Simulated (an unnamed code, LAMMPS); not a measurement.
# Site preference of Al in place of Sc in glassy 75Sc2O3-25SiO2 (mol %) (72 atoms)

At which site of glassy 75Sc2O3-25SiO2 (mol %) (72 atoms) does Al in place of Sc cost least, and what about the site decides it?

Main program and level: unnamed code; Kohn-Sham DFT, PBE, PAW (set soft_2), plane waves.

## 1. The starting structure

The cell holds 72 atoms: 24 Sc, 4 Si and 44 O. Cell: a = 9.648 Å, b = 9.648 Å, c = 9.648 Å, α = 90.0°, β = 90.0°, γ = 90.0°. 72 atoms (24 Sc, 4 Si, 44 O) placed at random at 3.36 g/cm³, melted at 4000 K for 10 ps at fixed volume with the Morse and Coulomb pair potential with partial charges (Pedone, Malavasi, Menziani, Cormack and Segre, J. Phys. Chem. B 110, 11780 (2006)). Quenched from 4000 K to 300 K at 5 K/ps and fixed volume, held 10 ps at zero pressure.

What the set-up can't give: The quench rate of 5 K/ps far exceeds what a furnace or splat quench reaches, so expect more defects and frozen-in strain than in a real sample. The network of bonds at the start is that of the classical potential that made the cell, and needn't be the one that DFT or experiment would give. Sampling is at Γ alone, for a cell whose shortest periodic width is 10 Å.

## 2. Single point at the start

The forces at the start show how far the geometry lies from a minimum of this functional.

File input.yaml:

```yaml
crystal:
  lattice:
    - [9.6476, 0.0, 0.0]
    - [0.0, 9.6476, 0.0]
    - [0.0, 0.0, 9.6476]
  atoms:
    - { symbol: Sc, position: [0.33798, 0.39429, 0.00133] }
    - { symbol: Sc, position: [0.03086, 0.84387, 0.92087] }
    - { symbol: Sc, position: [0.23342, 0.01541, 0.55196] }
    - { symbol: Sc, position: [0.64623, 0.91049, 0.08898] }
    - { symbol: Sc, position: [0.25888, 0.55212, 0.75671] }
    - { symbol: Sc, position: [0.95744, 0.93626, 0.35242] }
    - { symbol: Sc, position: [0.76626, 0.21479, 0.30438] }
    - { symbol: Sc, position: [0.58552, 0.61774, 0.91286] }
    - { symbol: Sc, position: [0.02167, 0.6994, 0.63195] }
    - { symbol: Sc, position: [0.54132, 0.53359, 0.28319] }
    - { symbol: Sc, position: [0.14722, 0.34337, 0.54387] }
    - { symbol: Sc, position: [0.26801, 0.85932, 0.23123] }
    - { symbol: Sc, position: [0.37369, 0.64906, 0.49123] }
    - { symbol: Sc, position: [0.23406, 0.12925, 0.87755] }
    - { symbol: Sc, position: [0.47537, 0.16511, 0.14694] }
    - { symbol: Sc, position: [0.561, 0.05137, 0.76802] }
    - { symbol: Sc, position: [0.35462, 0.81398, 0.85685] }
    - { symbol: Sc, position: [0.90253, 0.04237, 0.65606] }
    - { symbol: Sc, position: [0.69936, 0.73235, 0.62599] }
    - { symbol: Sc, position: [0.14337, 0.55062, 0.23914] }
    - { symbol: Sc, position: [0.55412, 0.90076, 0.40193] }
    - { symbol: Sc, position: [0.71341, 0.33837, 0.78703] }
    - { symbol: Sc, position: [0.85404, 0.71422, 0.16168] }
    - { symbol: Sc, position: [0.86633, 0.14422, 0.99771] }
    - { symbol: Si, position: [0.98728, 0.49312, 0.9224] }
    - { symbol: Si, position: [0.48552, 0.2779, 0.50271] }
    - { symbol: Si, position: [0.85844, 0.49726, 0.41662] }
    - { symbol: Si, position: [0.12391, 0.21146, 0.2211] }
    - { symbol: O, position: [0.4431, 0.11298, 0.94276] }
    - { symbol: O, position: [0.72168, 0.4213, 0.34988] }
    - { symbol: O, position: [0.3718, 0.60207, 0.94047] }
    - { symbol: O, position: [0.85269, 0.91035, 0.04079] }
    - { symbol: O, position: [0.65018, 0.65821, 0.11447] }
    - { symbol: O, position: [0.05702, 0.88017, 0.52368] }
    - { symbol: O, position: [0.26896, 0.33766, 0.80713] }
    - { symbol: O, position: [0.57234, 0.6806, 0.42867] }
    - { symbol: O, position: [0.70495, 0.55693, 0.74764] }
    - { symbol: O, position: [0.22548, 0.21435, 0.0892] }
    - { symbol: O, position: [0.94439, 0.3891, 0.49704] }
    - { symbol: O, position: [0.76242, 0.12856, 0.80438] }
    - { symbol: O, position: [0.57462, 0.40078, 0.92883] }
    - { symbol: O, position: [0.04165, 0.52334, 0.77323] }
    - { symbol: O, position: [0.09475, 0.1451, 0.6328] }
    - { symbol: O, position: [0.6173, 0.92441, 0.60213] }
    - { symbol: O, position: [0.05564, 0.78722, 0.2381] }
    - { symbol: O, position: [0.87546, 0.8274, 0.71523] }
    - { symbol: O, position: [0.32209, 0.65023, 0.27727] }
    - { symbol: O, position: [0.68518, 0.12572, 0.11517] }
    - { symbol: O, position: [0.43216, 0.67777, 0.69189] }
    - { symbol: O, position: [0.74414, 0.869, 0.2921] }
    - { symbol: O, position: [0.93343, 0.6411, 0.97659] }
    - { symbol: O, position: [0.33928, 0.987, 0.7335] }
    - { symbol: O, position: [0.55941, 0.16785, 0.38488] }
    - { symbol: O, position: [0.89619, 0.35667, 0.92088] }
    - { symbol: O, position: [0.16956, 0.75075, 0.78111] }
    - { symbol: O, position: [0.46752, 0.9487, 0.2033] }
    - { symbol: O, position: [0.85229, 0.63358, 0.51218] }
    - { symbol: O, position: [0.9271, 0.54709, 0.26858] }
    - { symbol: O, position: [0.45389, 0.43719, 0.46705] }
    - { symbol: O, position: [0.85287, 0.0908, 0.45942] }
    - { symbol: O, position: [0.1587, 0.34594, 0.3099] }
    - { symbol: O, position: [0.13167, 0.48205, 0.02977] }
    - { symbol: O, position: [0.9576, 0.20575, 0.19276] }
    - { symbol: O, position: [0.57024, 0.26172, 0.64441] }
    - { symbol: O, position: [0.3385, 0.20547, 0.51414] }
    - { symbol: O, position: [0.19785, 0.54847, 0.53624] }
    - { symbol: O, position: [0.55599, 0.84087, 0.90145] }
    - { symbol: O, position: [0.14647, 0.06877, 0.30277] }
    - { symbol: O, position: [0.4479, 0.36934, 0.18171] }
    - { symbol: O, position: [0.34776, 0.86963, 0.4273] }
    - { symbol: O, position: [0.03778, 0.05888, 0.89664] }
    - { symbol: O, position: [0.21692, 0.87933, 0.01898] }
kpoints:
  mp_grid: { grid: [1, 1, 1] }
hamiltonian:
  xc: pbe
scf:
  occupations: { method: gaussian, width: 0.025 }
output:
  forces: true
```

Started as:

```
$ dft run input.yaml --threads 4 --pin off --max-ram 8192MiB --backend cpu --events-out ev --progress --plain --runs-dir out
```

Numbers of over 12 decimals in the logs are rounded to 6 here.

Log:

```text
[...]
Pseudopotentials: kind: paw
Pseudopotential: Sc, paw, valence charge 11, recommended cutoff 420 eV (normal), Sc.paw
Pseudopotential: Si, paw, valence charge 4, recommended cutoff 420 eV (normal), Si.paw
Pseudopotential: O, paw, valence charge 6, recommended cutoff 420 eV (normal), O.paw
[... 5 lines on functional and potentials left out ...]
Crystal: 72 atoms, lattice volume = 897.962 Å³
Basis set: ecut = 420 eV, 17461 PW (Γ), exchange–correlation on 144×144×144 points (8 copies of the dense FFT grid, shifted against one another)
Bands: 344, of which v1, the nominal top of the filled ones, is band 272 counted from 1 (271 counted from 0)
Symmetry: 1 space group operations
Space group: P1 (ITA 1), of the structure as read, at distance tolerance 9.6e-5 Å
k-points: 1
[... 7 lines on functional and potentials left out ...]
Initial density: superposition of atomic densities (neutral atoms: chi_scale 0, normalization atom), corrected by the library's trained network
Initial wavefunctions: pseudopotential atomic-orbital guess
[...]
SCF iter   1: F=—  HF=-78892.866802 eV  |F-HF|=—  |Δ(HF+E_count)|=         —  Δρ=3.02e-3  dr2=1.05e-1  ethr=1.77e-3  ⟨swp⟩=5.0  Hψ=1282  notcnv=0  defer=41
preconditioner: auto → Resta (q_TF=auto, 2.510 Å⁻¹)  ε∞=3.8  [insulator: Δε(μ)=2.902 eV  Ē_g=16.604 eV  σ=0.025 eV  W_gap=1.00  n_scr=250 (ndim 8)  ℏωp=27.6 eV  f_vac=0.047  D(μ)=0.00/eV (n_scr^D=0)  ε∞_Penn≈3.8]
SCF iter   2: F=—  HF=-78892.854589 eV  |F-HF|=—  |Δ(HF+E_count)|=   1.22e-2  Δρ=1.58e-3  dr2=1.77e-2  ethr=1.93e-5  ⟨swp⟩=2.0  Hψ=533  notcnv=0  defer=68
SCF iter   3: F=—  HF=-78892.856447 eV  |F-HF|=—  |Δ(HF+E_count)|=   1.86e-3  Δρ=7.57e-4  dr2=5.44e-3  ethr=3.25e-6  ⟨swp⟩=2.0  Hψ=454  notcnv=0  defer=39
automatic band count: iteration 3 solves 315 bands in place of 344: the levels show a gap, and the empty bands left out lie too high to hold charge; the band table lists the bands solved (type scf.n_extra_bands for more)
SCF iter   4: F=—  HF=-78892.856860 eV  |F-HF|=—  |Δ(HF+E_count)|=   4.13e-4  Δρ=2.69e-4  dr2=6.10e-4  ethr=1.00e-6  ⟨swp⟩=2.0  Hψ=419  notcnv=0  defer=39
SCF iter   5: F=—  HF=-78892.857005 eV  |F-HF|=—  |Δ(HF+E_count)|=   1.45e-4  Δρ=1.34e-4  dr2=1.63e-4  ethr=1.12e-7  ⟨swp⟩=3.0  Hψ=442  notcnv=0  defer=39
[...]
SCF iter   9: F=—  HF=-78892.858609 eV  |F-HF|=—  |Δ(HF+E_count)|=   8.47e-7  Δρ=4.36e-6  dr2=1.79e-7  ethr=1.49e-10  ⟨swp⟩=2.0  Hψ=435  notcnv=0  defer=39
SCF iter  10: F=-78892.858609 eV  HF=-78892.858609 eV  |F-HF|=9.71e-9  |Δ(HF+E_count)|=   1.26e-7  Δρ=2.43e-6  dr2=5.12e-8  ethr=1.84e-11  ⟨swp⟩=4.0  Hψ=967  notcnv=0
SCF 1 converged in 10 iterations: F = -78892.858609 eV  dr2 = 5.12e-8
[...]
SCF converged after 10 iterations
Free energy (F): -78892.858609 eV
Harris-Foulkes:  -78892.858609 eV  (|F-HF|=9.71e-9)
Internal energy: -78892.858609 eV  (E = F + TS)
E sigma→0 (E₀):  -78892.858609 eV
Fermi energy:    9.186551 eV
--- Per-component energies (eV) ---
[...]
Σ components = -78892.858609   (vs F -78892.858609, Δ=0.00e0)
--- Forces (eV/Å), atoms counted from 1 ---
  atom   1  Sc     1.13020660     1.21505427    -0.48374061
  atom   2  Sc    -0.12912303     0.58118736     1.07582508
  atom   3  Sc     0.57960399     0.25006233    -0.51261138
  atom   4  Sc    -0.29150013    -0.81139414     0.03960419
[...]
atom  72  O      0.63670713    -0.01891348    -0.43925163
  max |Σ_I F_I| component: 4.16e-5 eV/Å
```

Elapsed: 12 s, on 4 threads of AMD EPYC 9R14 (Zen 4), shared host; peak memory 1.4 GiB.

The r.m.s. force at the start is 0.90 eV/Å.

## 3. Relaxation

With the cell held, the atoms are moved downhill towards a nearby minimum.

File input.yaml:

```yaml
crystal:
  lattice:
    - [9.6476, 0.0, 0.0]
    - [0.0, 9.6476, 0.0]
    - [0.0, 0.0, 9.6476]
  atoms:
    [... the 72 atom lines of step 2 ...]
kpoints:
  mp_grid: { grid: [1, 1, 1] }
hamiltonian:
  xc: pbe
scf:
  occupations: { method: gaussian, width: 0.025 }
output:
  forces: true
relax:
  f_tol: 0.05
  max_steps: 120
```

Log:

```text
[...]
Crystal: 72 atoms, lattice volume = 897.962 Å³
Basis set: ecut = 420 eV, 17461 PW (Γ), exchange–correlation on 144×144×144 points (8 copies of the dense FFT grid, shifted against one another)
Bands: 344, of which v1, the nominal top of the filled ones, is band 272 counted from 1 (271 counted from 0)
Symmetry: 1 space group operations
[...]
k-points: 1
[...]
SCF iter   1: F=—  HF=-78892.866802 eV  |F-HF|=—  |Δ(HF+E_count)|=         —  Δρ=3.02e-3  dr2=1.05e-1  ethr=1.77e-3  ⟨swp⟩=5.0  Hψ=1282  notcnv=0  defer=41
[...]
SCF iter   6: F=-78892.858598 eV  HF=-78892.858597 eV  |F-HF|=7.54e-7  |Δ(HF+E_count)|=   9.19e-6  Δρ=5.61e-5  dr2=2.71e-5  ethr=1.15e-8  ⟨swp⟩=2.0  Hψ=1044  notcnv=0
SCF 1 converged in 6 iterations: F = -78892.858598 eV  dr2 = 2.71e-5
[...]
relax step   1: F+E_penalty+E_count = -78892.85859814 eV  Δ(F+E_penalty+E_count) = +0.000e0 eV  max|allowed force component| = 3.512e0 eV/Å  Δτ_max = 0.0000 Å  (6 SCF iters, dr2 threshold 6.25e-5 eV, accepted)
[...]
relax step   2: F+E_penalty+E_count = -78895.62780280 eV  Δ(F+E_penalty+E_count) = -2.769e0 eV  max|allowed force component| = 1.485e0 eV/Å  Δτ_max = 0.1978 Å  (7 SCF iters, dr2 threshold 1.00e-4 eV, accepted)
[...]
relax step   3: F+E_penalty+E_count = -78896.88379376 eV  Δ(F+E_penalty+E_count) = -1.256e0 eV  max|allowed force component| = 4.597e-1 eV/Å  Δτ_max = 0.2000 Å  (7 SCF iters, dr2 threshold 1.00e-4 eV, accepted)
relax step   4: F+E_penalty+E_count = -78897.08022706 eV  Δ(F+E_penalty+E_count) = -1.964e-1 eV  max|allowed force component| = 3.395e-1 eV/Å  Δτ_max = 0.2000 Å  (7 SCF iters, dr2 threshold 2.03e-5 eV, accepted)
relax step   5: F+E_penalty+E_count = -78897.22859798 eV  Δ(F+E_penalty+E_count) = -1.484e-1 eV  max|allowed force component| = 2.487e-1 eV/Å  Δτ_max = 0.2000 Å  (7 SCF iters, dr2 threshold 1.10e-5 eV, accepted)
relax step   6: F+E_penalty+E_count = -78897.24465067 eV  Δ(F+E_penalty+E_count) = -1.605e-2 eV  max|allowed force component| = 6.110e-1 eV/Å  Δτ_max = 0.1968 Å  (7 SCF iters, dr2 threshold 3.32e-5 eV, accepted)
relax step   7: F+E_penalty+E_count = -78897.36096269 eV  Δ(F+E_penalty+E_count) = -1.163e-1 eV  max|allowed force component| = 1.703e-1 eV/Å  Δτ_max = 0.2000 Å  (6 SCF iters, dr2 threshold 1.00e-4 eV, accepted)
relax step   8: F+E_penalty+E_count = -78897.36641522 eV  Δ(F+E_penalty+E_count) = -5.453e-3 eV  max|allowed force component| = 1.501e-1 eV/Å  Δτ_max = 0.0371 Å  (9 SCF iters, accepted)
relax step   9: F+E_penalty+E_count = -78897.38527625 eV  Δ(F+E_penalty+E_count) = -1.886e-2 eV  max|allowed force component| = 6.775e-2 eV/Å  Δτ_max = 0.0792 Å  (9 SCF iters, accepted)
[...]
relax step  10: F+E_penalty+E_count = -78897.38733316 eV  Δ(F+E_penalty+E_count) = -2.057e-3 eV  max|allowed force component| = 1.824e-2 eV/Å  Δτ_max = 0.0186 Å  (7 SCF iters, accepted)
SCF converged after 7 iterations
Free energy (F): -78897.387333 eV
[...]
Internal energy: -78897.387333 eV  (E = F + TS)
E sigma→0 (E₀):  -78897.387333 eV
Fermi energy:    9.083818 eV
[...]
--- Forces (eV/Å), atoms counted from 1 ---
  atom   1  Sc     0.00716361     0.01467800     0.00126560
  atom   2  Sc    -0.00626374    -0.00628087    -0.00253643
  atom   3  Sc     0.00018881     0.00298148     0.00488507
  atom   4  Sc     0.00172626    -0.00293750    -0.00353368
  atom   5  Sc     0.00556537     0.00479858    -0.00136502
  atom   6  Sc    -0.01501768    -0.00113354     0.01156597
  atom   7  Sc     0.00213899     0.00529726     0.00653806
  atom   8  Sc    -0.00261878     0.00306318    -0.00914090
  atom   9  Sc    -0.00218545     0.00082648     0.00299944
  atom  10  Sc     0.00902300     0.00063202     0.00460366
  atom  11  Sc    -0.00230958     0.00213114     0.00338878
  atom  12  Sc    -0.00154135     0.00376080     0.00773008
  atom  13  Sc     0.00371132    -0.00243488     0.01066329
  atom  14  Sc    -0.00110176    -0.00130094    -0.00995270
[...]
atom  71  O      0.00422313     0.00099742    -0.00330375
  atom  72  O      0.00579500    -0.00482965     0.00589023
  max |Σ_I F_I| component: 7.69e-5 eV/Å
--- Relaxed structure (10 steps of the walk, 10 accepted, 0 SCFs on fresh bases) ---
  F+E_penalty+E_count = -78897.38733316 eV   max|allowed force component| = 1.824e-2 eV/Å
  atoms:
    - { symbol: Sc, position: [0.404992, 0.376223, -0.042283] }
    - { symbol: Sc, position: [0.038724, 0.845670, 0.966906] }
    - { symbol: Sc, position: [0.235143, 0.014900, 0.544638] }
    - { symbol: Sc, position: [0.647742, 0.902302, 0.094845] }
[...]
- { symbol: O, position: [0.243860, 0.886281, 0.020995] }
```

Wall time 42 s (4 threads); peak memory 1.4 GiB; 2.5 min of CPU time.

The relaxation converged after 10 steps, 4.53 eV below its start, with a largest force component of 0.018 eV/Å.

(Continued in part 2 of 3.)

[Logs are printed without paths, hosts, clocks, repeated set-up lines and the standing remarks that a program may print on its own settings, such as how far it seeks lower states.]

[Hosts, paths, dates, database ids (printed as entryN), source tags and the programs' standing remarks are cut or masked in the printed files.]
